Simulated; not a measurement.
**La_Zn in ZnS (F-43m), charge 0**

One charge state (0) of a substitutional impurity in ZnS (F-43m), run in a cell of 54 host atoms with 1 Zn taken out and 1 La put in.

Calculated with an electronic-structure code; plane-wave PAW DFT, r2SCAN; relaxation and single points of a defect supercell.

### Step 1. The structure

The cell holds 54 atoms: 26 Zn, 27 S and 1 La. Cell: a = 11.435 Å, b = 11.435 Å, c = 11.435 Å, α = 60.0°, β = 60.0°, γ = 60.0°. It derives from ZnS (space group F-43m). Nearest the centre at fractional (0.667, 0.333, 0.667): La47 at 0.00 Å, S22 at 2.33 Å, S40 at 2.33 Å, S24 at 2.33 Å, S28 at 2.33 Å, Zn43 at 3.81 Å, Zn35 at 3.81 Å, Zn11 at 3.81 Å.

Screening for the image-charge correction: ε∞ = 6.09, ε0 = 9.21, computed on the host (DFPT, PBEsol, on the r2SCAN cell), and a cell off the functional's own equilibrium shifts the ionic part.

The cell's shortest repeat is 11.4 Å.

The run is spin-polarised, with the moment locked to 1 μB.

### Step 2. Relaxation, r2SCAN

Random displacements of about 0.05 Å break the site symmetry at the start, so that the relaxation can reach a distorted minimum if there is one. Forces are taken at one point at (¼, ¼, ¼). The electron count is odd, so at least one spin is unpaired; this run locks the moment at 1 μB.

q0_M1.relax/input.yaml

```yaml
crystal:
  lattice:
    - [0.0, 8.08548368, 8.08548368]
    - [8.08548368, 0.0, 8.08548368]
    - [8.08548368, 8.08548368, 0.0]
  atoms:
    - { symbol: Zn, position: [0.0, 0.0, 0.0] }
    - { symbol: S, position: [0.25, 0.25, 0.25] }
    - { symbol: Zn, position: [0.0, 0.0, 0.33333333] }
    - { symbol: S, position: [0.25, 0.25, 0.58333333] }
    - { symbol: Zn, position: [0.0, 0.0, 0.66666667] }
    - { symbol: S, position: [0.25, 0.25, 0.91666667] }
    - { symbol: Zn, position: [0.0, 0.33333333, 0.0] }
    - { symbol: S, position: [0.25, 0.58333333, 0.25] }
    - { symbol: Zn, position: [0.0, 0.33333333, 0.33333333] }
    - { symbol: S, position: [0.25, 0.58333333, 0.58333333] }
    - { symbol: Zn, position: [0.0, 0.33333333, 0.66666667] }
    - { symbol: S, position: [0.25, 0.58333333, 0.91666667] }
    - { symbol: Zn, position: [0.0, 0.66666667, 0.0] }
    - { symbol: S, position: [0.25, 0.91666667, 0.25] }
    - { symbol: Zn, position: [0.0, 0.66666667, 0.33333333] }
    - { symbol: S, position: [0.25, 0.91666667, 0.58333333] }
    - { symbol: Zn, position: [0.0, 0.66666667, 0.66666667] }
    - { symbol: S, position: [0.25, 0.91666667, 0.91666667] }
    - { symbol: Zn, position: [0.33333333, 0.0, 0.0] }
    - { symbol: S, position: [0.58333333, 0.25, 0.25] }
    - { symbol: Zn, position: [0.33333333, 0.0, 0.33333333] }
    - { symbol: S, position: [0.58333333, 0.25, 0.58333333] }
    - { symbol: Zn, position: [0.33333333, 0.0, 0.66666667] }
    - { symbol: S, position: [0.58333333, 0.25, 0.91666667] }
    - { symbol: Zn, position: [0.33333333, 0.33333333, 0.0] }
    - { symbol: S, position: [0.58333333, 0.58333333, 0.25] }
    - { symbol: Zn, position: [0.33333333, 0.33333333, 0.33333333] }
    - { symbol: S, position: [0.58333333, 0.58333333, 0.58333333] }
    - { symbol: Zn, position: [0.33333333, 0.33333333, 0.66666667] }
    - { symbol: S, position: [0.58333333, 0.58333333, 0.91666667] }
    - { symbol: Zn, position: [0.33333333, 0.66666667, 0.0] }
    - { symbol: S, position: [0.58333333, 0.91666667, 0.25] }
    - { symbol: Zn, position: [0.33333333, 0.66666667, 0.33333333] }
    - { symbol: S, position: [0.58333333, 0.91666667, 0.58333333] }
    - { symbol: Zn, position: [0.33333333, 0.66666667, 0.66666667] }
    - { symbol: S, position: [0.58333333, 0.91666667, 0.91666667] }
    - { symbol: Zn, position: [0.66666667, 0.0, 0.0] }
    - { symbol: S, position: [0.91666667, 0.25, 0.25] }
    - { symbol: Zn, position: [0.66666667, 0.0, 0.33333333] }
    - { symbol: S, position: [0.91666667, 0.25, 0.58333333] }
    - { symbol: Zn, position: [0.66666667, 0.0, 0.66666667] }
    - { symbol: S, position: [0.91666667, 0.25, 0.91666667] }
    - { symbol: Zn, position: [0.66666667, 0.33333333, 0.0] }
    - { symbol: S, position: [0.91666667, 0.58333333, 0.25] }
    - { symbol: Zn, position: [0.66666667, 0.33333333, 0.33333333] }
    - { symbol: S, position: [0.91666667, 0.58333333, 0.58333333] }
    - { symbol: La, position: [0.66666667, 0.33333333, 0.66666667] }
    - { symbol: S, position: [0.91666667, 0.58333333, 0.91666667] }
    - { symbol: Zn, position: [0.66666667, 0.66666667, 0.0] }
    - { symbol: S, position: [0.91666667, 0.91666667, 0.25] }
    - { symbol: Zn, position: [0.66666667, 0.66666667, 0.33333333] }
    - { symbol: S, position: [0.91666667, 0.91666667, 0.58333333] }
    - { symbol: Zn, position: [0.66666667, 0.66666667, 0.66666667] }
    - { symbol: S, position: [0.91666667, 0.91666667, 0.91666667] }
  host:
    repeats: [3, 3, 3]
    atoms:
      - { symbol: Zn, position: [0.0, 0.0, 0.0] }
      - { symbol: S, position: [0.75, 0.75, 0.75] }
basis:
  ecutwfc: 500
  xc_grid: 2
hamiltonian:
  xc: r2scan
  pseudopotentials: { kind: paw, paw: { folder: soft_1 } }
kpoints:
  mp_grid: { grid: [1, 1, 1], shift: [0.25, 0.25, 0.25] }
magnetization:
  spin_polarized: true
  initial_magnetization: 1
  spin_locking: { lock_magnetization: hard }
scf:
  occupations: { method: fixed }
  max_iter: 100
output:
  forces: true
  charged_corrections:
    epsilon: 6.09
    static_epsilon: 9.21
    defect_position: [0.666667, 0.333333, 0.666667]
relax:
  f_tol: 0.02
  max_steps: 80
  random_displacement: { amplitude: 0.05, seed: 4904 }
checkpoint:
  write: "../q0_M1.relax.run"
  compress: false
  write_wavefunctions: true
  write_every: 100000
```

Run with:

```
$ dft run input.yaml --threads 8 --pin off --max-ram 15073MiB --backend cpu --events-out ev --progress --plain --runs-dir out
```

Numbers of over 12 decimals in the logs are rounded to 6 here.

Log:

```text
[... repeated set-up lines and file paths are left out, and long positions are rounded to six places ...]
Warning: This run holds its total moment fixed (magnetization.spin_locking.lock_magnetization: hard) and mixes its density by anderson or broyden (scf.mixing.algorithm, typed or taken by auto). [...]
Engine: dft, aarch64-unknown-linux-gnu
Pseudopotentials: kind: paw
Pseudopotential: Zn, paw, valence charge 12, recommended cutoff 500 eV (meta_gga), soft_1/Zn.paw
Pseudopotential: S, paw, valence charge 6, recommended cutoff 500 eV (meta_gga), soft_1/S.paw
Pseudopotential: La, paw, valence charge 11, recommended cutoff 500 eV (meta_gga), soft_1/La.paw
Functional definition: r2SCAN
  parameter k0 = 0.174
  parameter k1 = 0.065
  parameter a1 = 4.9479
  exchange = r2scan_x(k0 = k0, k1 = k1, a1 = a1)
  correlation = r2scan_c
Crystal: 54 atoms, lattice volume = 1057.178 Å³
Basis set: ecut = 500 eV, 26813 PW (Γ), exchange–correlation on 180×180×180 points (8 copies of the dense FFT grid, shifted against one another)
Bands: 297, of which v1, the nominal top of the filled ones, is band 243 counted from 1 (242 counted from 0)
Symmetry: 1 space group operations
k-points: 1
Non-local potential: Zn, projectors of the file, l = 0: 2, l = 1: 2, l = 2: 3, l = 3: 1
Non-local potential: S, projectors of the file, l = 0: 2, l = 1: 2, l = 2: 1
Non-local potential: La, projectors of the file, l = 0: 3, l = 1: 2, l = 2: 2, l = 3: 3
PAW form: soft (Blöchl's): semilocal exchange-correlation on the pseudo side does not see the compensation charge
PAW frozen core: Zn, regenerated for the run's functional (the file was generated under x = pbe(κ = 0.804, μ = 0.219515), c = pbe(β = 0.066725))
PAW frozen core: S, regenerated for the run's functional (the file was generated under x = pbe(κ = 0.804, μ = 0.219515), c = pbe(β = 0.066725))
PAW frozen core: La, regenerated for the run's functional (the file was generated under x = pbe(κ = 0.804, μ = 0.219515), c = pbe(β = 0.066725))
PAW one-centre angular grid: Zn, 590 points (default); XC on 160 Gauss nodes
PAW one-centre angular grid: S, 302 points (default); XC on 160 Gauss nodes
PAW one-centre angular grid: La, 974 points (default); XC on 160 Gauss nodes
Initial density: superposition of atomic densities (chi_scale 0.1, normalization cell, long waves kept (reshape's long-wave potential 0.09 eV rms))
Starting moments: Σ|m| = 1 μB on 54 of 54 sites
Initial wavefunctions: pseudopotential atomic-orbital guess
Functional: x = r2scan, c = r2scan; τ floored in thin density (d = 2e-4 eV/Å³)
SCF iter   1: F=—  HF=-117244.419970 eV  |F-HF|=—  |Δ(HF+E_count)|=         —  Δρ=3.65e-2 (↑3.65e-2 ↓2.89e-2)  dr2=7.74e1  dr2_τ=3.05e-1  dr2_m=7.96e-1  M=1.000 μB ∫|m|=1.063 μB  β_m=1.20  ethr=3.10e-3  ⟨swp⟩=4.0  Hψ=2164  notcnv=0  defer=102
preconditioner: auto → Resta (q_TF=auto, 2.396 Å⁻¹)  ε∞=6.3  [insulator: Δε(μ)=0.048 eV  Ē_g=10.864 eV  n_scr=258 (ndim 8)  ℏωp=25.1 eV  f_vac=0.000  ε∞_Penn≈6.3]
spin=Collinear: Resta preconditioning applied to the charge; magnetization (m = ρ↑ − ρ↓) channel mixes plain (no charge-response kernel on spin).
SCF iter   2: F=—  HF=-117235.328194 eV  |F-HF|=—  |Δ(HF+E_count)|=    9.09e0  Δρ=2.02e-2 (↑2.02e-2 ↓1.75e-2)  dr2=1.19e1  dr2_τ=1.55e-1  dr2_m=7.40e-1  M=1.000 μB ∫|m|=1.079 μB  β_m=1.20  ethr=3.10e-3  ⟨swp⟩=4.0  Hψ=1166  notcnv=0  defer=104  κ⁻¹=1.0e0(r=1)
SCF iter   3: F=—  HF=-117235.501377 eV  |F-HF|=—  |Δ(HF+E_count)|=   1.73e-1  Δρ=1.15e-2 (↑1.02e-2 ↓1.15e-2)  dr2=4.78e0  dr2_τ=1.61e-2  dr2_m=4.90e-2  M=1.000 μB ∫|m|=1.074 μB  β_m=1.20  ethr=2.45e-3  ⟨swp⟩=2.5  Hψ=1070  notcnv=0  defer=103  κ⁻¹=6.2e-2(r=2)
SCF iter   4: F=—  HF=-117235.248021 eV  |F-HF|=—  |Δ(HF+E_count)|=   2.53e-1  Δρ=5.43e-3 (↑5.43e-3 ↓5.32e-3)  dr2=1.18e0  dr2_τ=8.62e-3  dr2_m=3.95e-3  M=1.000 μB ∫|m|=1.085 μB  β_m=1.20  ethr=9.85e-4  ⟨swp⟩=3.0  Hψ=1069  notcnv=0  defer=104  κ⁻¹=1.4e-2(r=3)
SCF iter   5: F=—  HF=-117235.222850 eV  |F-HF|=—  |Δ(HF+E_count)|=   2.52e-2  Δρ=2.09e-3 (↑2.09e-3 ↓2.07e-3)  dr2=1.81e-1  dr2_τ=6.86e-4  dr2_m=3.78e-4  M=1.000 μB ∫|m|=1.082 μB  β_m=1.20  ethr=2.44e-4  ⟨swp⟩=3.5  Hψ=873  notcnv=0  defer=105  κ⁻¹=1.1e-3(r=4)
SCF iter   6: F=—  HF=-117235.244783 eV  |F-HF|=—  |Δ(HF+E_count)|=   2.19e-2  Δρ=1.20e-3 (↑1.10e-3 ↓1.20e-3)  dr2=5.37e-2  dr2_τ=2.00e-4  dr2_m=5.04e-4  M=1.000 μB ∫|m|=1.075 μB  β_m=1.20  ethr=3.73e-5  ⟨swp⟩=2.5  Hψ=981  notcnv=0  defer=105  κ⁻¹=4.0e-4(r=5)
SCF iter   7: F=—  HF=-117235.253157 eV  |F-HF|=—  |Δ(HF+E_count)|=   8.37e-3  Δρ=5.73e-4 (↑5.73e-4 ↓4.19e-4)  dr2=8.60e-3  dr2_τ=3.71e-5  dr2_m=1.72e-4  M=1.000 μB ∫|m|=1.080 μB  β_m=1.20  ethr=1.11e-5  ⟨swp⟩=3.0  Hψ=987  notcnv=0  defer=105  κ⁻¹=3.8e-5(r=6)
SCF iter   8: F=—  HF=-117235.254026 eV  |F-HF|=—  |Δ(HF+E_count)|=   8.69e-4  Δρ=3.47e-4 (↑3.47e-4 ↓3.29e-4)  dr2=3.61e-3  dr2_τ=1.59e-5  dr2_m=3.20e-5  M=1.000 μB ∫|m|=1.080 μB  β_m=1.20  ethr=1.77e-6  ⟨swp⟩=2.0  Hψ=1083  notcnv=0  defer=105  κ⁻¹=1.3e-5(r=7)
SCF iter   9: F=—  HF=-117235.255102 eV  |F-HF|=—  |Δ(HF+E_count)|=   1.08e-3  Δρ=1.26e-4 (↑1.26e-4 ↓1.07e-4)  dr2=6.32e-4  dr2_τ=3.13e-6  dr2_m=1.51e-5  M=1.000 μB ∫|m|=1.078 μB  β_m=1.20  ethr=7.45e-7  ⟨swp⟩=2.5  Hψ=984  notcnv=0  defer=105  κ⁻¹=2.1e-6(r=8)
SCF iter  10: F=—  HF=-117235.255156 eV  |F-HF|=—  |Δ(HF+E_count)|=   5.32e-5  Δρ=1.01e-4 (↑1.01e-4 ↓8.28e-5)  dr2=3.54e-4  dr2_τ=1.15e-6  dr2_m=3.56e-6  M=1.000 μB ∫|m|=1.078 μB  β_m=1.20  ethr=1.30e-7  ⟨swp⟩=2.0  Hψ=979  notcnv=0  defer=105  κ⁻¹=6.8e-6(r=8)
SCF iter  11: F=—  HF=-117235.255227 eV  |F-HF|=—  |Δ(HF+E_count)|=   7.10e-5  Δρ=2.83e-5 (↑2.83e-5 ↓2.64e-5)  dr2=3.53e-5  dr2_τ=1.50e-7  dr2_m=2.86e-7  M=1.000 μB ∫|m|=1.079 μB  β_m=1.20  ethr=7.29e-8  ⟨swp⟩=2.0  Hψ=980  notcnv=0  defer=105  κ⁻¹=2.6e-6(r=8)
SCF iter  12: F=—  HF=-117235.255220 eV  |F-HF|=—  |Δ(HF+E_count)|=   6.68e-6  Δρ=1.46e-5 (↑1.46e-5 ↓1.40e-5)  dr2=7.62e-6  dr2_τ=6.13e-8  dr2_m=5.27e-8  M=1.000 μB ∫|m|=1.078 μB  β_m=1.20  ethr=2.06e-9  ⟨swp⟩=4.0  Hψ=2029  notcnv=0  κ⁻¹=2.9e-6(r=8)
SCF iter  13: F=-117235.255220 eV  HF=-117235.255218 eV  |F-HF|=2.47e-6  |Δ(HF+E_count)|=   1.93e-6  Δρ=7.96e-6 (↑7.96e-6 ↓7.13e-6)  dr2=1.02e-6  dr2_τ=7.32e-9  dr2_m=1.12e-8  M=1.000 μB ∫|m|=1.078 μB  ethr=1.57e-9  ⟨swp⟩=3.5  Hψ=1573  notcnv=0
SCF 1 converged in 13 iterations: F = -117235.255220 eV  dr2 = 1.02e-6
  greatest PAW one-centre occupation: 0.984 electrons in one spin orbital (limit 2), on the Zn atom at site 4 (counted from 0), in its partial waves of l = 2
[...]
SCF iter   1: F=—  HF=-117239.922603 eV  |F-HF|=—  |Δ(HF+E_count)|=         —  Δρ=2.59e-4 (↑2.32e-4 ↓2.59e-4)  dr2=1.74e-3  dr2_τ=1.47e-3  dr2_m=1.14e-5  M=1.000 μB ∫|m|=1.073 μB  β_m=1.20  ethr=4.17e-6  ⟨swp⟩=6.0  Hψ=1525  notcnv=0  defer=105
SCF iter   2: F=—  HF=-117239.928789 eV  |F-HF|=—  |Δ(HF+E_count)|=   6.19e-3  Δρ=1.76e-4 (↑1.76e-4 ↓1.73e-4)  dr2=7.42e-4  dr2_τ=3.04e-6  dr2_m=4.07e-7  M=1.000 μB ∫|m|=1.073 μB  β_m=1.20  ethr=3.58e-7  ⟨swp⟩=2.5  Hψ=1140  notcnv=0  defer=103  κ⁻¹=1.0e0(r=1)
SCF iter   3: F=—  HF=-117239.928794 eV  |F-HF|=—  |Δ(HF+E_count)|=   4.45e-6  Δρ=1.15e-4 (↑1.13e-4 ↓1.15e-4)  dr2=3.13e-4  dr2_τ=1.16e-6  dr2_m=1.10e-7  M=1.000 μB ∫|m|=1.073 μB  β_m=1.20  ethr=1.53e-7  ⟨swp⟩=2.0  Hψ=939  notcnv=0  defer=101  κ⁻¹=4.8e-2(r=2)
SCF iter   4: F=—  HF=-117239.928833 eV  |F-HF|=—  |Δ(HF+E_count)|=   3.93e-5  Δρ=2.24e-5 (↑2.15e-5 ↓2.24e-5)  dr2=2.07e-5  dr2_τ=8.61e-8  dr2_m=1.69e-7  M=1.000 μB ∫|m|=1.073 μB  β_m=1.20  ethr=6.45e-8  ⟨swp⟩=2.0  Hψ=983  notcnv=0  defer=97  κ⁻¹=1.4e-3(r=3)
SCF iter   5: F=—  HF=-117239.929489 eV  |F-HF|=—  |Δ(HF+E_count)|=   6.57e-4  Δρ=1.39e-5 (↑1.39e-5 ↓1.36e-5)  dr2=9.15e-6  dr2_τ=2.55e-8  dr2_m=7.14e-8  M=1.000 μB ∫|m|=1.073 μB  β_m=1.20  ethr=4.27e-9  ⟨swp⟩=2.0  Hψ=714  notcnv=0  defer=96  κ⁻¹=1.1e-3(r=4)
SCF iter   6: F=—  HF=-117239.929491 eV  |F-HF|=—  |Δ(HF+E_count)|=   1.41e-6  Δρ=4.12e-6 (↑3.86e-6 ↓4.12e-6)  dr2=8.39e-7  dr2_τ=5.87e-9  dr2_m=1.77e-8  M=1.000 μB ∫|m|=1.073 μB  β_m=1.20  ethr=1.89e-9  ⟨swp⟩=2.0  Hψ=983  notcnv=0  defer=96  κ⁻¹=2.2e-4(r=5)
SCF iter   7: F=—  HF=-117239.929491 eV  |F-HF|=—  |Δ(HF+E_count)|=   7.26e-8  Δρ=3.29e-6 (↑3.29e-6 ↓3.19e-6)  dr2=4.06e-7  dr2_τ=1.99e-9  dr2_m=1.30e-9  M=1.000 μB ∫|m|=1.073 μB  β_m=1.20  ethr=1.73e-10  ⟨swp⟩=2.0  Hψ=978  notcnv=0  defer=96  κ⁻¹=3.7e-5(r=6)
SCF iter   8: F=—  HF=-117239.929491 eV  |F-HF|=—  |Δ(HF+E_count)|=   1.17e-7  Δρ=1.11e-6 (↑1.10e-6 ↓1.11e-6)  dr2=3.87e-8  dr2_τ=3.04e-10  dr2_m=1.77e-9  M=1.000 μB ∫|m|=1.073 μB  β_m=1.20  ethr=2.06e-11  ⟨swp⟩=2.5  Hψ=2070  notcnv=0  κ⁻¹=8.1e-6(r=7)
SCF iter   9: F=-117239.929491 eV  HF=-117239.929491 eV  |F-HF|=3.48e-9  |Δ(HF+E_count)|=   2.15e-8  Δρ=6.00e-7 (↑6.00e-7 ↓5.97e-7)  dr2=1.60e-8  dr2_τ=5.88e-11  dr2_m=8.09e-11  M=1.000 μB ∫|m|=1.073 μB  ethr=7.97e-12  ⟨swp⟩=3.5  Hψ=1573  notcnv=0
SCF 8 converged in 9 iterations: F = -117239.929491 eV  dr2 = 1.60e-8
relax step   8: F+E_penalty+E_count = -117239.92949103 eV  Δ(F+E_penalty+E_count) = -1.120e-3 eV  max|allowed force component| = 1.762e-2 eV/Å  Δτ_max = 0.0121 Å  (9 SCF iters, accepted)
NSCF: frozen V_eff on 1 k-points
the band table was solved once a step of the walk had ended and its energy, with any forces and stress, was formed, with the checks that follow a solve (2588 applications of the Hamiltonian). They found nothing against the state; [...]
iter 1 solved again at ethr=3.32e-12 eV; its pass at ethr=3.10e-3 eV (dr2=1.61e-8 eV) is discarded
SCF iter   1: F=—  HF=-117239.929491 eV  |F-HF|=—  |Δ(HF+E_count)|=         —  Δρ=6.01e-7 (↑6.01e-7 ↓5.98e-7)  dr2=1.61e-8  dr2_τ=5.89e-11  dr2_m=8.32e-11  M=1.000 μB ∫|m|=1.073 μB  β_m=1.20  ethr=3.32e-12  ⟨swp⟩=2.0  Hψ=2137  notcnv=0
SCF iter   2: F=-117239.929491 eV  HF=-117239.929491 eV  |F-HF|=3.16e-9  |Δ(HF+E_count)|=   1.69e-9  Δρ=4.65e-7 (↑4.63e-7 ↓4.65e-7)  dr2=1.02e-8  dr2_τ=3.27e-11  dr2_m=6.05e-12  M=1.000 μB ∫|m|=1.073 μB  ethr=3.31e-12  ⟨swp⟩=2.0  Hψ=1087  notcnv=0
SCF 9 converged in 2 iterations: F = -117239.929491 eV  dr2 = 1.02e-8
NSCF: frozen V_eff on 1 k-points
the band table was solved once a step of the walk had ended and its energy, with any forces and stress, was formed, with the checks that follow a solve (1834 applications of the Hamiltonian). They found nothing against the state; [...]
SCF converged after 2 iterations
Stability not checked: this state was not tested for a lower state beside it, because the mixer in use, unlike msr1, does not test its closes by its own steps (another_mixer; see scf.mixing.algorithm and scf.lower_state_search)
Magnetization: 1.0000 μB (243.0000 up, 242.0000 down)
Absolute magnetization: 1.0864 μB (∫|ρ↑−ρ↓|, with the PAW one-centre terms)
Spin contamination: 0.0004 ħ² per cell (⟨S²⟩ above its minimum at these occupations)
Per-site moments (μB) at R_I (Å): [(0.00655868, 0.961356), (0.00419063, 0.947006), (0.00438701, 0.959278), [... 51 left out ...]
Free energy (F): -117239.929491 eV
Harris-Foulkes:  -117239.929491 eV  (|F-HF|=3.16e-9)
Internal energy: -117239.929491 eV  (E = F + TS)
E sigma→0 (E₀):  -117239.929491 eV
Fermi energy:    8.915708 (↑ 8.915708, ↓ 5.836490) eV
--- Per-component energies (eV) ---
  E_band       = 13.839833
  E_kinetic    = 6865.752210
  E_local      = -59579.353100  (includes V_loc(G=0)·N_el)
  E_nonlocal   = 22502.524250
  E_hartree    = 22817.945807
  E_xc         = -4230.570587
  E_vxc        = -3911.376498  (∫ρ·V_xc dr)
  E_paw        = -71923.744196  (= ΣΔE_a)
  E_vpaw       = -11689.638113  (= ΣTr[D̂ρ^β])
  E_aug_tail   = 0.001855  (compensation charges beyond the density's cutoff)
  E_vtau       = 190.039090  (kinetic-family band-sum trace: ∫τ·v_τ [+ j·A + Jᵃ·Aᵃ] dr)
  E_ewald      = -33684.842212
  E_core_change = -7.643517  (= ΣΔE_core)
  E_smearing   = -0.000000  (= −TS)
  E_closure    = -0.000000  (closes the sum)
  Σ components = -117239.929491   (vs F -117239.929491, Δ=0.00e0)
--- Forces (eV/Å), atoms counted from 1 ---
  atom   1  Zn    -0.00554308     0.00013867    -0.00345961
  atom   2  S     -0.00056581    -0.00129315     0.00850701
  [... 8 atoms left out ...]
  atom  11  Zn    -0.00623537     0.00827142     0.00149411
  [... 10 atoms left out ...]
  atom  22  S     -0.01294319    -0.01211779    -0.01319522
  [... 1 atom left out ...]
  atom  24  S     -0.00808301    -0.00237482    -0.00319298
  atom  25  Zn    -0.00164381     0.00271250    -0.00449116
  [... 2 atoms left out ...]
  atom  28  S     -0.00454722     0.00247870    -0.00485983
  [... 6 atoms left out ...]
  atom  35  Zn    -0.00536711    -0.00312865    -0.00315063
  [... 4 atoms left out ...]
  atom  40  S      0.00409370    -0.00651510    -0.00631170
  [... 2 atoms left out ...]
  atom  43  Zn     0.00183083     0.00559409    -0.00981362
  [... 3 atoms left out ...]
  atom  47  La     0.01068849     0.00662684     0.01497379
  [... 5 atoms left out ...]
  atom  53  Zn     0.00566151    -0.00278749     0.00074076
  [... 1 atom left out ...]
  max |Σ_I F_I| component: 1.15e-3 eV/Å
--- Band table (eV) ---
  k-point 0 ↑: bands = ["-26.3700", "-10.2214", "-10.2182", "-10.0400", [... 289 left out ...] "12.8578", "12.8587", "12.9318", "12.9338"]
  k-point 0 ↓: bands = ["-26.3178", "-10.1721", "-10.1690", "-10.0029", [... 289 left out ...] "12.8885", "12.8895", "12.9611", "12.9630"]
--- Relaxed structure (8 steps of the walk, 8 accepted, 0 SCFs on fresh bases) ---
  F+E_penalty+E_count = -117239.92949103 eV   max|allowed force component| = 1.762e-2 eV/Å
  atoms:
    - { symbol: Zn, position: [-0.000345, -0.003437, -0.000923] }
    - { symbol: S, position: [0.250840, 0.249178, 0.250522] }
    [... 8 atoms left out ...]
    - { symbol: Zn, position: [0.015822, 0.330757, 0.664178] }
    [... 10 atoms left out ...]
    - { symbol: S, position: [0.586405, 0.251946, 0.585945] }
    [... 1 atom left out ...]
    - { symbol: S, position: [0.565394, 0.231036, 0.966832] }
    - { symbol: Zn, position: [0.321738, 0.333092, 0.004869] }
    [... 2 atoms left out ...]
    - { symbol: S, position: [0.565705, 0.631762, 0.565171] }
    [... 6 atoms left out ...]
    - { symbol: Zn, position: [0.321844, 0.671088, 0.666763] }
    [... 4 atoms left out ...]
    - { symbol: S, position: [0.966881, 0.231144, 0.564925] }
    [... 2 atoms left out ...]
    - { symbol: Zn, position: [0.664945, 0.330676, 0.015458] }
    [... 3 atoms left out ...]
    - { symbol: La, position: [0.685961, 0.350830, 0.685942] }
    [... 5 atoms left out ...]
    - { symbol: Zn, position: [0.665049, 0.681216, 0.664253] }
    [... 1 atom left out ...]
```

It took 4.5 min on 8 threads of Arm Neoverse V2, shared host; peak memory 5.1 GiB; 35 min of CPU time.

The steps of the relaxation:

| step | energy less that of the first step (eV) | largest force component (eV/Å) |
| --- | --- | --- |
| 1 | 0.0000 | 4.6483 |
| 2 | -3.3112 | 1.8425 |
| 3 | -4.6120 | 0.1556 |
| 4 | -4.6511 | 0.0993 |
| 5 | -4.6626 | 0.0710 |
| 6 | -4.6712 | 0.0393 |
| 7 | -4.6732 | 0.0353 |
| 8 | -4.6743 | 0.0176 |

The atoms that moved most (Å, from the sites as typed, ahead of the random displacement, the mean shift of all atoms taken out):

| atom | dx | dy | dz | length |
| --- | --- | --- | --- | --- |
| La47 | 0.301 | 0.307 | 0.296 | 0.522 |
| S24 | 0.256 | 0.255 | -0.300 | 0.469 |
| S40 | -0.298 | 0.252 | 0.252 | 0.465 |
| S28 | 0.248 | -0.295 | 0.248 | 0.458 |
| Zn43 | 0.107 | 0.106 | -0.037 | 0.155 |
| Zn11 | -0.038 | 0.103 | 0.106 | 0.152 |
| Zn53 | 0.102 | -0.038 | 0.103 | 0.150 |
| Zn37 | -0.060 | 0.041 | -0.098 | 0.122 |

The largest force component ends at 0.0176 eV/Å, within the tolerance of 0.02 eV/Å. The energy fell by 4.67 eV, counted from the randomly displaced start.

Neighbours of La47 at the end:

| atom | distance (Å) |
| --- | --- |
| S24 | 2.675 |
| S40 | 2.676 |
| S28 | 2.676 |
| S22 | 2.786 |
| Zn43 | 3.548 |
| Zn11 | 3.549 |
| Zn53 | 3.551 |
| Zn37 | 3.947 |
| Zn5 | 3.949 |
| Zn25 | 3.950 |
| Zn9 | 3.955 |
| S42 | 3.956 |
| Zn35 | 3.957 |
| Zn51 | 3.958 |
| S30 | 3.961 |
| S46 | 3.965 |

(Part 1 of 2 ends here.)

[Logs are printed without paths, hosts, clocks, repeated set-up lines and the standing remarks that a program may print on its own settings, such as how far it seeks lower states.]

[Hosts, paths, dates, database ids (printed as entryN), source tags and the programs' standing remarks are cut or masked in the printed files.]

[A defect's name tells the site on which it was built; relaxed atoms can leave that site.]

[For some hosts the program warned that the k-mesh of the response run may be too coarse for force constants and the static dielectric constant; such warnings are not shown here.]
